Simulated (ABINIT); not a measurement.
Related calculations, starting from CdS (Hawleyite).

```xyz
2
Lattice="0.0000 2.9165 2.9165 2.9165 0.0000 2.9165 2.9165 2.9165 0.0000" Properties=species:S:1:pos:R:3 pbc="T T T"
Cd    0.0000    0.0000    0.0000
S     1.4582    1.4583    1.4582
```

The cell and positions come from the Crystallography Open Database and are kept as given unless a step says otherwise.

One G0W0 run on LDA (4×4×4 mesh, 285 bands, screening to 244.9 eV, Godby-Needs plasmon pole) corrected all points of the mesh. The rows give the lowest empty level at some of them and its correction, each set counted from its own valence top. Program: ABINIT 10.8.3.

```
               k point  LDA level (eV)  correction (eV)
                     Γ          0.8602            1.270
 (0.250, 0.000, 0.000)           2.541            1.272
 (0.500, 0.000, 0.000)           2.759            1.414
 (0.500, 0.500, 0.000)           3.312            1.188
 (0.500, 0.250, 0.000)           3.993            1.336
(-0.250, 0.250, 0.000)           4.077            1.399
(-0.250, 0.500, 0.250)           5.234            1.115
```

Fit the values against the LDA level by a straight line and predict the withheld point, (0.250, 0.250, 0.000) (LDA level = 3.378). How good is the prediction?

Least squares: the means are x = 3.254 and y = 1.285 eV; Σ(x − x̄)(y − ȳ) = -0.2293 and Σ(x − x̄)² = 11.63, so the slope is -0.01972.

correction: 1.349 −0.01972 x eV, with an r.m.s. residual of 0.097 eV. It predicts 1.282 eV; the run gave 1.144 eV, a miss of −0.138 eV, 46 % of the range of the series. The form is too simple for this series.

A rigid shift has slope zero. Here the lowest empty band is squeezed by 2.0 %, and over these points the correction spans 0.30 eV. The scatter about the line shows that the correction follows the character of each state, not its energy alone.

Limits: not at the basis limit; no spin-orbit coupling; coarse k mesh.

Wall times in the study that this comes from, which may hold more runs than are used here (ABINIT, LDA, CdS, 2 atoms, cutoff 47 Ha), all on 4 MPI ranks of Arm Neoverse V1, shared host:

| run | k-mesh | bands | screening cutoff | frequencies | wall time |
| --- | --- | --- | --- | --- | --- |
| SCF | 6×6×6 | – | – | – | 22 s |
| states at fixed density | 4×4×4 | 313 | – | – | 4.1 min |
| screening | 4×4×4 | 285 | 9 Ha | plasmon pole | 3.4 min |
| G0W0 self-energy | 4×4×4 | 285 | 9 Ha | plasmon pole | 27 min |

Each time is that of one step. Some steps read the files of earlier runs, which need not all be listed here.

[Paths, hosts, dates, memory and timing lines, banners, echoed tables and standing remarks are left out of the program output.]

[Logs are printed without paths, hosts, clocks, repeated set-up lines and the standing remarks that a program may print on its own settings, such as how far it seeks lower states.]

[Runs of the session that timed out or met a known fault of the program may be left out.]

[Hosts, paths, dates, database ids (printed as entryN), source tags and the programs' standing remarks are cut or masked in the printed files.]

[G0W0 gaps are taken among the corrected bands and points alone; a level outside them can change the order at an edge.]

[Where the unnamed code stands beside ABINIT at settings called matched, ABINIT's density can come from a denser mesh and the files from another edition; pairs whose starting gaps differed by over 0.03 eV were left out, so agreement reads better than it is.]
